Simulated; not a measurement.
**H_i (8-fold void) (+1) in a 72-atom cell of SiO2 (P3_121)**

Wanted: the geometry of H_i (8-fold void) at charge +1 in SiO2 (P3_121), and the states that it brings. We take a cell of 72 host atoms with 1 H put in.

Main program and level: unnamed code; plane-wave PAW DFT, r2SCAN and PBEsol; relaxation and single points of a defect supercell at fixed charge in a uniform background.

**1. Starting point**

The cell holds 73 atoms: 24 Si, 48 O and 1 H. Cell: a = 9.842 Å, b = 9.842 Å, c = 10.833 Å, α = 90.0°, β = 90.0°, γ = 120.0°. It derives from SiO2 (space group P3_121). Nearest the centre at fractional (1.000, 0.173, 0.083): H73 at 0.00 Å, O54 at 2.26 Å, O6 at 2.26 Å, O59 at 2.27 Å, O7 at 2.27 Å, O13 at 2.39 Å, O44 at 2.39 Å, Si1 at 2.47 Å. The cell carries charge +1.

Known beforehand: the electronic dielectric constant, (2.49, 2.49, 2.52), and the static one, (4.62, 4.62, 4.85), from a response run on this crystal (DFPT, PBEsol) at that run's own cell.

The cell's shortest repeat is 9.8 Å.

**2. Relaxing the atoms, r2SCAN**

Random displacements of about 0.05 Å break the site symmetry at the start, so that the relaxation can reach a distorted minimum if there is one. Forces are taken at one point at (¼, ¼, ¼). The cell holds 1 electron fewer than the neutral one, with a uniform background that keeps it neutral on the whole.

File qp1.relax/input.yaml:

```yaml
crystal:
  lattice:
    - [9.84193665, 0.0, 0.0]
    - [-4.92096833, 8.52336716, 0.0]
    - [0.0, 0.0, 10.83277953]
  atoms:
    - { symbol: Si, position: [0.26550371, 0.26550371, 0.0] }
    - { symbol: Si, position: [0.0, 0.23449629, 0.33333333] }
    - { symbol: Si, position: [0.23449629, 0.0, 0.16666667] }
    - { symbol: O, position: [0.13450311, 0.20661616, 0.39230571] }
    - { symbol: O, position: [0.29338384, 0.42788695, 0.05897237] }
    - { symbol: O, position: [0.07211305, 0.36549689, 0.22563904] }
    - { symbol: O, position: [0.20661616, 0.13450311, 0.10769429] }
    - { symbol: O, position: [0.36549689, 0.07211305, 0.27436096] }
    - { symbol: O, position: [0.42788695, 0.29338384, 0.44102763] }
    - { symbol: Si, position: [0.26550371, 0.26550371, 0.5] }
    - { symbol: Si, position: [0.0, 0.23449629, 0.83333333] }
    - { symbol: Si, position: [0.23449629, 0.0, 0.66666667] }
    - { symbol: O, position: [0.13450311, 0.20661616, 0.89230571] }
    - { symbol: O, position: [0.29338384, 0.42788695, 0.55897237] }
    - { symbol: O, position: [0.07211305, 0.36549689, 0.72563904] }
    - { symbol: O, position: [0.20661616, 0.13450311, 0.60769429] }
    - { symbol: O, position: [0.36549689, 0.07211305, 0.77436096] }
    - { symbol: O, position: [0.42788695, 0.29338384, 0.94102763] }
    - { symbol: Si, position: [0.26550371, 0.76550371, 0.0] }
    - { symbol: Si, position: [0.0, 0.73449629, 0.33333333] }
    - { symbol: Si, position: [0.23449629, 0.5, 0.16666667] }
    - { symbol: O, position: [0.13450311, 0.70661616, 0.39230571] }
    - { symbol: O, position: [0.29338384, 0.92788695, 0.05897237] }
    - { symbol: O, position: [0.07211305, 0.86549689, 0.22563904] }
    - { symbol: O, position: [0.20661616, 0.63450311, 0.10769429] }
    - { symbol: O, position: [0.36549689, 0.57211305, 0.27436096] }
    - { symbol: O, position: [0.42788695, 0.79338384, 0.44102763] }
    - { symbol: Si, position: [0.26550371, 0.76550371, 0.5] }
    - { symbol: Si, position: [0.0, 0.73449629, 0.83333333] }
    - { symbol: Si, position: [0.23449629, 0.5, 0.66666667] }
    - { symbol: O, position: [0.13450311, 0.70661616, 0.89230571] }
    - { symbol: O, position: [0.29338384, 0.92788695, 0.55897237] }
    - { symbol: O, position: [0.07211305, 0.86549689, 0.72563904] }
    - { symbol: O, position: [0.20661616, 0.63450311, 0.60769429] }
    - { symbol: O, position: [0.36549689, 0.57211305, 0.77436096] }
    - { symbol: O, position: [0.42788695, 0.79338384, 0.94102763] }
    - { symbol: Si, position: [0.76550371, 0.26550371, 0.0] }
    - { symbol: Si, position: [0.5, 0.23449629, 0.33333333] }
    - { symbol: Si, position: [0.73449629, 0.0, 0.16666667] }
    - { symbol: O, position: [0.63450311, 0.20661616, 0.39230571] }
    - { symbol: O, position: [0.79338384, 0.42788695, 0.05897237] }
    - { symbol: O, position: [0.57211305, 0.36549689, 0.22563904] }
    - { symbol: O, position: [0.70661616, 0.13450311, 0.10769429] }
    - { symbol: O, position: [0.86549689, 0.07211305, 0.27436096] }
    - { symbol: O, position: [0.92788695, 0.29338384, 0.44102763] }
    - { symbol: Si, position: [0.76550371, 0.26550371, 0.5] }
    - { symbol: Si, position: [0.5, 0.23449629, 0.83333333] }
    - { symbol: Si, position: [0.73449629, 0.0, 0.66666667] }
    - { symbol: O, position: [0.63450311, 0.20661616, 0.89230571] }
    - { symbol: O, position: [0.79338384, 0.42788695, 0.55897237] }
    - { symbol: O, position: [0.57211305, 0.36549689, 0.72563904] }
    - { symbol: O, position: [0.70661616, 0.13450311, 0.60769429] }
    - { symbol: O, position: [0.86549689, 0.07211305, 0.77436096] }
    - { symbol: O, position: [0.92788695, 0.29338384, 0.94102763] }
    - { symbol: Si, position: [0.76550371, 0.76550371, 0.0] }
    - { symbol: Si, position: [0.5, 0.73449629, 0.33333333] }
    - { symbol: Si, position: [0.73449629, 0.5, 0.16666667] }
    - { symbol: O, position: [0.63450311, 0.70661616, 0.39230571] }
    - { symbol: O, position: [0.79338384, 0.92788695, 0.05897237] }
    - { symbol: O, position: [0.57211305, 0.86549689, 0.22563904] }
    - { symbol: O, position: [0.70661616, 0.63450311, 0.10769429] }
    - { symbol: O, position: [0.86549689, 0.57211305, 0.27436096] }
    - { symbol: O, position: [0.92788695, 0.79338384, 0.44102763] }
    - { symbol: Si, position: [0.76550371, 0.76550371, 0.5] }
    - { symbol: Si, position: [0.5, 0.73449629, 0.83333333] }
    - { symbol: Si, position: [0.73449629, 0.5, 0.66666667] }
    - { symbol: O, position: [0.63450311, 0.70661616, 0.89230571] }
    - { symbol: O, position: [0.79338384, 0.92788695, 0.55897237] }
    - { symbol: O, position: [0.57211305, 0.86549689, 0.72563904] }
    - { symbol: O, position: [0.70661616, 0.63450311, 0.60769429] }
    - { symbol: O, position: [0.86549689, 0.57211305, 0.77436096] }
    - { symbol: O, position: [0.92788695, 0.79338384, 0.94102763] }
    - { symbol: H, position: [1.0, 0.173454, 0.083333] }
  host:
    repeats: [2, 2, 2]
    atoms:
      - { symbol: Si, position: [0.53100741, 0.53100741, 0.0] }
      - { symbol: Si, position: [0.0, 0.46899259, 0.66666667] }
      # ... 7 more atoms of the perfect host
total_charge: 1
basis:
  ecutwfc: 500
  xc_grid: 2
hamiltonian:
  xc: r2scan
kpoints:
  mp_grid: { grid: [1, 1, 1], shift: [0.25, 0.25, 0.25] }
scf:
  occupations: { method: fixed }
  max_iter: 80
output:
  forces: true
  charged_corrections:
    epsilon: [2.49, 2.49, 2.52]
    static_epsilon: [4.62, 4.62, 4.85]
    defect_position: [1.0, 0.173454, 0.083333]
relax:
  f_tol: 0.02
  max_steps: 80
  random_displacement: { amplitude: 0.05, seed: 4833 }
checkpoint:
  write: "../qp1.relax.run"
  compress: false
  write_wavefunctions: true
  write_every: 100000
```

On the command line:

```
$ dft run input.yaml --threads 4 --pin off --max-ram 7536MiB --backend cpu --events-out ev --progress --plain --runs-dir out
```

Numbers of over 12 decimals in the logs are rounded to 6 here.

The log of the run:

```text
[... repeated set-up lines and file paths are left out, and long positions are rounded to six places ...]
Engine: dft, aarch64-unknown-linux-gnu
Pseudopotentials: kind: paw
Pseudopotential: Si, paw, valence charge 4, recommended cutoff 500 eV (meta_gga), Si.paw
Pseudopotential: O, paw, valence charge 6, recommended cutoff 500 eV (meta_gga), O.paw
Pseudopotential: H, paw, valence charge 1, recommended cutoff 500 eV (meta_gga), H.paw
Functional definition: r2SCAN
  parameter k0 = 0.174
  parameter k1 = 0.065
  parameter a1 = 4.9479
  exchange = r2scan_x(k0 = k0, k1 = k1, a1 = a1)
  correlation = r2scan_c
Crystal: 73 atoms, lattice volume = 908.723 Å³
Basis set: ecut = 500 eV, 23025 PW (Γ), exchange–correlation on 144×144×160 points (8 copies of the dense FFT grid, shifted against one another)
Bands: 265, of which v1, the nominal top of the filled ones, is band 192 counted from 1 (191 counted from 0)
Symmetry: 1 space group operations
k-points: 1
Non-local potential: Si, projectors of the file, l = 0: 2, l = 1: 2, l = 2: 2
Non-local potential: O, projectors of the file, l = 0: 2, l = 1: 2, l = 2: 1
Non-local potential: H, projectors of the file, l = 0: 2, l = 1: 1
PAW form: soft (Blöchl's): semilocal exchange-correlation on the pseudo side does not see the compensation charge
PAW frozen core: Si, regenerated for the run's functional (the file was generated under x = pbe(κ = 0.804, μ = 0.219515), c = pbe(β = 0.066725))
PAW frozen core: O, regenerated for the run's functional (the file was generated under x = pbe(κ = 0.804, μ = 0.219515), c = pbe(β = 0.066725))
PAW one-centre angular grid: Si, 302 points (default); XC on 160 Gauss nodes
PAW one-centre angular grid: O, 302 points (default); XC on 160 Gauss nodes
PAW one-centre angular grid: H, 302 points (default); XC on 160 Gauss nodes
Initial density: superposition of atomic densities (neutral atoms scaled as one to the charged cell's electrons: chi_scale 0, normalization atom), corrected by the library's trained network
Initial wavefunctions: pseudopotential atomic-orbital guess
Functional: x = r2scan, c = r2scan; τ floored in thin density (d = 2e-4 eV/Å³)
SCF iter   1: F=—  HF=-42735.459522 eV  |F-HF|=—  |Δ(HF+E_count)|=         —  Δρ=1.89e-2  dr2=6.38e0  dr2_τ=6.80e0  ethr=1.77e-3  ⟨swp⟩=4.0  Hψ=959  notcnv=0  defer=71
preconditioner: auto → Resta (q_TF=auto, 2.363 Å⁻¹)  ε∞=2.8  [insulator: Δε(μ)=3.353 eV  Ē_g=18.246 eV  n_scr=212 (ndim 8)  ℏωp=24.1 eV  f_vac=0.109  ε∞_Penn≈2.8]
SCF iter   2: F=—  HF=-42735.632181 eV  |F-HF|=—  |Δ(HF+E_count)|=   1.73e-1  Δρ=8.30e-3  dr2=1.04e0  dr2_τ=3.68e-2  ethr=1.66e-3  ⟨swp⟩=4.0  Hψ=456  notcnv=0  defer=70
SCF iter   3: F=—  HF=-42735.406760 eV  |F-HF|=—  |Δ(HF+E_count)|=   2.25e-1  Δρ=3.06e-3  dr2=8.09e-2  dr2_τ=7.95e-3  ethr=2.72e-4  ⟨swp⟩=4.0  Hψ=329  notcnv=0  defer=71
SCF iter   4: F=—  HF=-42735.405526 eV  |F-HF|=—  |Δ(HF+E_count)|=   1.23e-3  Δρ=1.33e-3  dr2=2.13e-2  dr2_τ=1.15e-3  ethr=2.11e-5  ⟨swp⟩=3.0  Hψ=420  notcnv=0  defer=71
SCF iter   5: F=—  HF=-42735.404304 eV  |F-HF|=—  |Δ(HF+E_count)|=   1.22e-3  Δρ=8.81e-4  dr2=5.48e-3  dr2_τ=6.03e-4  ethr=5.55e-6  ⟨swp⟩=2.0  Hψ=345  notcnv=0  defer=71
SCF iter   6: F=—  HF=-42735.404442 eV  |F-HF|=—  |Δ(HF+E_count)|=   1.38e-4  Δρ=3.09e-4  dr2=8.37e-4  dr2_τ=3.77e-5  ethr=1.43e-6  ⟨swp⟩=2.0  Hψ=345  notcnv=0  defer=71
SCF iter   7: F=—  HF=-42735.404480 eV  |F-HF|=—  |Δ(HF+E_count)|=   3.87e-5  Δρ=1.08e-4  dr2=1.14e-4  dr2_τ=1.07e-5  ethr=2.18e-7  ⟨swp⟩=2.0  Hψ=412  notcnv=0  defer=71
SCF iter   8: F=-42735.404476 eV  HF=-42735.404478 eV  |F-HF|=1.48e-6  |Δ(HF+E_count)|=   2.45e-6  Δρ=3.01e-5  dr2=9.88e-6  dr2_τ=8.37e-7  ethr=2.60e-9  ⟨swp⟩=3.0  Hψ=959  notcnv=0
SCF 1 converged in 8 iterations: F = -42735.404476 eV  dr2 = 9.88e-6
  greatest PAW one-centre occupation: 0.875 electrons in one spin orbital (limit 2), on the O atom at site 6 (counted from 0), in its partial waves of l = 0
relax step   1: F+E_penalty+E_count = -42735.40447633 eV  Δ(F+E_penalty+E_count) = +0.000e0 eV  max|allowed force component| = 3.982e0 eV/Å  Δτ_max = 0.0000 Å  (8 SCF iters, dr2 threshold 1.00e-5 eV, accepted)
[... the SCF cycles and remarks between the steps are left out from here to the last step ...]
relax step   2: F+E_penalty+E_count = -42737.44479041 eV  Δ(F+E_penalty+E_count) = -2.040e0 eV  max|allowed force component| = 2.896e0 eV/Å  Δτ_max = 0.1127 Å  (6 SCF iters, dr2 threshold 1.00e-4 eV, accepted)
relax step   3: F+E_penalty+E_count = -42739.10105957 eV  Δ(F+E_penalty+E_count) = -1.656e0 eV  max|allowed force component| = 1.529e0 eV/Å  Δτ_max = 0.1955 Å  (6 SCF iters, dr2 threshold 1.00e-4 eV, accepted)
relax step   4: F+E_penalty+E_count = -42739.78766406 eV  Δ(F+E_penalty+E_count) = -6.866e-1 eV  max|allowed force component| = 2.100e0 eV/Å  Δτ_max = 0.1952 Å  (6 SCF iters, dr2 threshold 1.00e-4 eV, accepted)
relax step   5: F+E_penalty+E_count = -42740.88931566 eV  Δ(F+E_penalty+E_count) = -1.102e0 eV  max|allowed force component| = 2.753e0 eV/Å  Δτ_max = 0.1950 Å  (6 SCF iters, dr2 threshold 1.00e-4 eV, accepted)
relax step   6: F+E_penalty+E_count = -42742.07647476 eV  Δ(F+E_penalty+E_count) = -1.187e0 eV  max|allowed force component| = 7.232e-1 eV/Å  Δτ_max = 0.1995 Å  (6 SCF iters, dr2 threshold 1.00e-4 eV, accepted)
relax step   7: F+E_penalty+E_count = -42742.32103038 eV  Δ(F+E_penalty+E_count) = -2.446e-1 eV  max|allowed force component| = 6.767e-1 eV/Å  Δτ_max = 0.1946 Å  (6 SCF iters, dr2 threshold 3.61e-5 eV, accepted)
relax step   8: F+E_penalty+E_count = -42742.45078298 eV  Δ(F+E_penalty+E_count) = -1.298e-1 eV  max|allowed force component| = 4.247e-1 eV/Å  Δτ_max = 0.2000 Å  (6 SCF iters, dr2 threshold 3.16e-5 eV, accepted)
relax step   9: F+E_penalty+E_count = -42742.48410357 eV  Δ(F+E_penalty+E_count) = -3.332e-2 eV  max|allowed force component| = 2.628e-1 eV/Å  Δτ_max = 0.1250 Å  (4 SCF iters, dr2 threshold 7.11e-5 eV, accepted)
relax step  10: F+E_penalty+E_count = -42742.49996411 eV  Δ(F+E_penalty+E_count) = -1.586e-2 eV  max|allowed force component| = 2.824e-1 eV/Å  Δτ_max = 0.1284 Å  (5 SCF iters, dr2 threshold 2.64e-5 eV, accepted)
relax step  11: F+E_penalty+E_count = -42742.50478919 eV  Δ(F+E_penalty+E_count) = -4.825e-3 eV  max|allowed force component| = 1.128e-1 eV/Å  Δτ_max = 0.1146 Å  (6 SCF iters, dr2 threshold 3.05e-5 eV, accepted)
relax step  12: F+E_penalty+E_count = -42742.50551076 eV  Δ(F+E_penalty+E_count) = -7.216e-4 eV  max|allowed force component| = 9.069e-2 eV/Å  Δτ_max = 0.0464 Å  (7 SCF iters, dr2 threshold 2.03e-6 eV, accepted)
relax step  13: F+E_penalty+E_count = -42742.50625932 eV  Δ(F+E_penalty+E_count) = -7.486e-4 eV  max|allowed force component| = 6.328e-2 eV/Å  Δτ_max = 0.0133 Å  (6 SCF iters, dr2 threshold 1.31e-6 eV, accepted)
relax step  14: F+E_penalty+E_count = -42742.50655796 eV  Δ(F+E_penalty+E_count) = -2.986e-4 eV  max|allowed force component| = 2.327e-2 eV/Å  Δτ_max = 0.0102 Å  (6 SCF iters, dr2 threshold 1.95e-6 eV, accepted)
SCF iter   1: F=—  HF=-42742.505806 eV  |F-HF|=—  |Δ(HF+E_count)|=         —  Δρ=1.77e-4  dr2=1.82e-4  dr2_τ=2.08e-3  ethr=5.01e-7  ⟨swp⟩=5.0  Hψ=525  notcnv=0  defer=71
SCF iter   2: F=—  HF=-42742.505888 eV  |F-HF|=—  |Δ(HF+E_count)|=   8.21e-5  Δρ=1.03e-4  dr2=6.51e-5  dr2_τ=3.34e-6  ethr=4.74e-8  ⟨swp⟩=2.0  Hψ=467  notcnv=0  defer=71
SCF iter   3: F=—  HF=-42742.506635 eV  |F-HF|=—  |Δ(HF+E_count)|=   7.48e-4  Δρ=3.29e-5  dr2=6.02e-6  dr2_τ=1.32e-6  ethr=1.70e-8  ⟨swp⟩=2.0  Hψ=388  notcnv=0  defer=69
SCF iter   4: F=—  HF=-42742.506635 eV  |F-HF|=—  |Δ(HF+E_count)|=   4.97e-7  Δρ=1.30e-5  dr2=8.11e-7  dr2_τ=8.42e-8  ethr=1.57e-9  ⟨swp⟩=2.0  Hψ=386  notcnv=0  defer=69
SCF iter   5: F=—  HF=-42742.506635 eV  |F-HF|=—  |Δ(HF+E_count)|=   2.82e-7  Δρ=6.01e-6  dr2=2.63e-7  dr2_τ=4.25e-8  ethr=2.11e-10  ⟨swp⟩=2.0  Hψ=388  notcnv=0  defer=69
SCF iter   6: F=-42742.506635 eV  HF=-42742.506635 eV  |F-HF|=5.41e-9  |Δ(HF+E_count)|=   5.54e-8  Δρ=1.74e-6  dr2=1.75e-8  dr2_τ=1.72e-9  ethr=2.60e-11  ⟨swp⟩=5.0  Hψ=800  notcnv=0
SCF 15 converged in 6 iterations: F = -42742.506635 eV  dr2 = 1.75e-8
relax step  15: F+E_penalty+E_count = -42742.50663520 eV  Δ(F+E_penalty+E_count) = -7.724e-5 eV  max|allowed force component| = 3.524e-3 eV/Å  Δτ_max = 0.0040 Å  (6 SCF iters, accepted)
NSCF: frozen V_eff on 1 k-points
the band table was solved once a step of the walk had ended and its energy, with any forces and stress, was formed, with the checks that follow a solve (1421 applications of the Hamiltonian). They found nothing against the state; [...]
iter 1 solved again at ethr=4.57e-12 eV; its pass at ethr=3.10e-3 eV (dr2=1.75e-8 eV) is discarded
SCF iter   1: F=—  HF=-42742.506635 eV  |F-HF|=—  |Δ(HF+E_count)|=         —  Δρ=1.74e-6  dr2=1.75e-8  dr2_τ=1.72e-9  ethr=4.57e-12  ⟨swp⟩=1.0  Hψ=736  notcnv=0
SCF iter   2: F=-42742.506635 eV  HF=-42742.506635 eV  |F-HF|=1.35e-9  |Δ(HF+E_count)|=  8.88e-10  Δρ=7.96e-7  dr2=3.97e-9  dr2_τ=1.12e-10  ethr=4.56e-12  ⟨swp⟩=3.0  Hψ=603  notcnv=0
SCF 16 converged in 2 iterations: F = -42742.506635 eV  dr2 = 3.97e-9
NSCF: frozen V_eff on 1 k-points
the band table was solved once a step of the walk had ended and its energy, with any forces and stress, was formed, with the checks that follow a solve (906 applications of the Hamiltonian). They found nothing against the state; [...]
SCF converged after 2 iterations
Free energy (F): -42742.506635 eV
Harris-Foulkes:  -42742.506635 eV  (|F-HF|=1.35e-9)
Internal energy: -42742.506635 eV  (E = F + TS)
E sigma→0 (E₀):  -42742.506635 eV
Fermi energy:    2.123089 eV
--- Per-component energies (eV) ---
  E_band       = -1940.599974
  E_kinetic    = 9719.757176
  E_local      = -23600.558810  (includes V_loc(G=0)·N_el)
  E_nonlocal   = 2829.623289
  E_hartree    = 8487.082241
  E_xc         = -4802.292620
  E_vxc        = -6355.931280  (∫ρ·V_xc dr)
  E_paw        = -20203.411293  (= ΣΔE_a)
  E_vpaw       = -1906.832189  (= ΣTr[D̂ρ^β])
  E_aug_tail   = 0.050347  (compensation charges beyond the density's cutoff)
  E_vtau       = 399.127166  (kinetic-family band-sum trace: ∫τ·v_τ [+ j·A + Jᵃ·Aᵃ] dr)
  E_ewald      = -15169.389409
  E_core_change = -3.367556  (= ΣΔE_core)
  E_smearing   = -0.000000  (= −TS)
  E_closure    = 0.000000  (closes the sum)
  E_deformation_potential = 11.912070  (in the stress; not in F)
  Σ components = -42742.506635   (vs F -42742.506635, Δ=0.00e0)
--- Forces (eV/Å), atoms counted from 1 ---
  atom   1  Si     0.00089333     0.00136659     0.00225413
  atom   2  Si    -0.00020857     0.00054830    -0.00352653
  [... 2 atoms left out ...]
  atom   5  O      0.00054582    -0.00169560    -0.00097439
  atom   6  O     -0.00024185     0.00063764     0.00188833
  atom   7  O     -0.00046564    -0.00022294    -0.00016344
  [... 5 atoms left out ...]
  atom  13  O     -0.00076562    -0.00020326    -0.00051694
  [... 25 atoms left out ...]
  atom  39  Si    -0.00059555     0.00266605    -0.00298449
  [... 4 atoms left out ...]
  atom  44  O      0.00134207     0.00042630     0.00128807
  [... 9 atoms left out ...]
  atom  54  O      0.00102670     0.00027480     0.00269398
  [... 4 atoms left out ...]
  atom  59  O      0.00122846    -0.00138003    -0.00111812
  [... 13 atoms left out ...]
  atom  73  H      0.00079478    -0.00044557    -0.00177186
  max |Σ_I F_I| component: 3.23e-3 eV/Å
--- Charged-cell corrections in eV (Makov–Payne, q = +1.000 e, ε = [4.620, 4.620, 4.850]) ---
  F (periodic)     = -42742.506635  (uncorrected; the corrections below are reported, never added to it)
  E_corr1          = +0.449638  (monopole, q²α_M/2ε̄L, of the cell on which ε is isotropic)
  F Makov-Payne    = -42742.056997  (F + E_corr1; no measured alignment; for a localised charge, not one spread in a band: unchecked)
  no potential alignment in this run, which stands beside a crystal: run the host's input off dft write-host-input, and read the two finished runs by dft place-levels (neither reads a slab, a wire or a sheet, whose cell leaves a vacuum)
--- Band table (eV) ---
  k-point 0: bands = ["-19.8893", "-18.1282", "-18.0268", "-17.9306", [... 257 left out ...] "14.9704", "15.0097", "15.0717", "15.1215"]
--- Relaxed structure (15 steps of the walk, 15 accepted, 0 SCFs on fresh bases) ---
  F+E_penalty+E_count = -42742.50663520 eV   max|allowed force component| = 3.524e-3 eV/Å
  atoms:
    - { symbol: Si, position: [0.275709, 0.264104, 0.002331] }
    - { symbol: Si, position: [-0.002555, 0.231378, 0.327689] }
    [... 2 atoms left out ...]
    - { symbol: O, position: [0.305513, 0.428124, 0.059765] }
    - { symbol: O, position: [0.070731, 0.352245, 0.209565] }
    - { symbol: O, position: [0.211785, 0.132237, 0.108235] }
    [... 5 atoms left out ...]
    - { symbol: O, position: [0.138126, 0.208287, 0.897983] }
    [... 25 atoms left out ...]
    - { symbol: Si, position: [0.725546, -0.012414, 0.168476] }
    [... 4 atoms left out ...]
    - { symbol: O, position: [0.858303, 0.068151, 0.273755] }
    [... 9 atoms left out ...]
    - { symbol: O, position: [0.928560, 0.284369, 0.958235] }
    [... 4 atoms left out ...]
    - { symbol: O, position: [0.790160, 0.923162, 0.059583] }
    [... 13 atoms left out ...]
    - { symbol: H, position: [0.995449, 0.314958, 0.032431] }
```

Run time: 3.5 min. Hardware: 4 threads of Arm Neoverse V2, shared host; peak memory 2.1 GiB; 13 min of CPU time.

The steps of the relaxation:

| step | energy less that of the first step (eV) | largest force component (eV/Å) |
| --- | --- | --- |
| 1 | 0.0000 | 3.9819 |
| 2 | -2.0403 | 2.8957 |
| 3 | -3.6966 | 1.5294 |
| 4 | -4.3832 | 2.1001 |
| 5 | -5.4848 | 2.7528 |
| 6 | -6.6720 | 0.7232 |
| 7 | -6.9166 | 0.6767 |
| 8 | -7.0463 | 0.4247 |
| 9 | -7.0796 | 0.2628 |
| 10 | -7.0955 | 0.2824 |
| 11 | -7.1003 | 0.1128 |
| 12 | -7.1010 | 0.0907 |
| 13 | -7.1018 | 0.0633 |
| 14 | -7.1021 | 0.0233 |
| 15 | -7.1022 | 0.0035 |

The atoms that moved most (Å, from the sites as typed, ahead of the random displacement, the mean shift of all atoms taken out):

| atom | dx | dy | dz | length |
| --- | --- | --- | --- | --- |
| H73 | -0.737 | 1.211 | -0.551 | 1.521 |
| O6 | 0.055 | -0.108 | -0.174 | 0.212 |
| O54 | 0.055 | -0.072 | 0.187 | 0.207 |
| Si37 | -0.133 | -0.104 | 0.066 | 0.181 |
| O43 | -0.068 | -0.124 | 0.005 | 0.141 |
| O45 | -0.011 | 0.069 | -0.113 | 0.133 |
| O15 | -0.038 | 0.056 | 0.113 | 0.131 |
| O26 | 0.006 | -0.086 | 0.093 | 0.126 |

The largest force component ends at 0.0035 eV/Å, within the tolerance of 0.02 eV/Å. The energy fell by 7.10 eV, counted from the randomly displaced start.

Neighbours of H73 at the end:

| atom | distance (Å) |
| --- | --- |
| O54 | 0.986 |
| O6 | 2.023 |
| Si37 | 2.239 |
| Si11 | 2.340 |
| O13 | 2.583 |
| Si21 | 2.627 |
| O5 | 2.691 |
| O41 | 2.742 |
| O43 | 2.749 |

Among the atoms that came to bonding distance: O54–H73 0.99 Å (from 2.26).

(Continued in part 2 of 2.)

[Logs are printed without paths, hosts, clocks, repeated set-up lines and the standing remarks that a program may print on its own settings, such as how far it seeks lower states.]

[Hosts, paths, dates, database ids (printed as entryN), source tags and the programs' standing remarks are cut or masked in the printed files.]

[A defect's name tells the site on which it was built; relaxed atoms can leave that site.]

[For some hosts the program warned that the k-mesh of the response run may be too coarse for force constants and the static dielectric constant; such warnings are not shown here.]
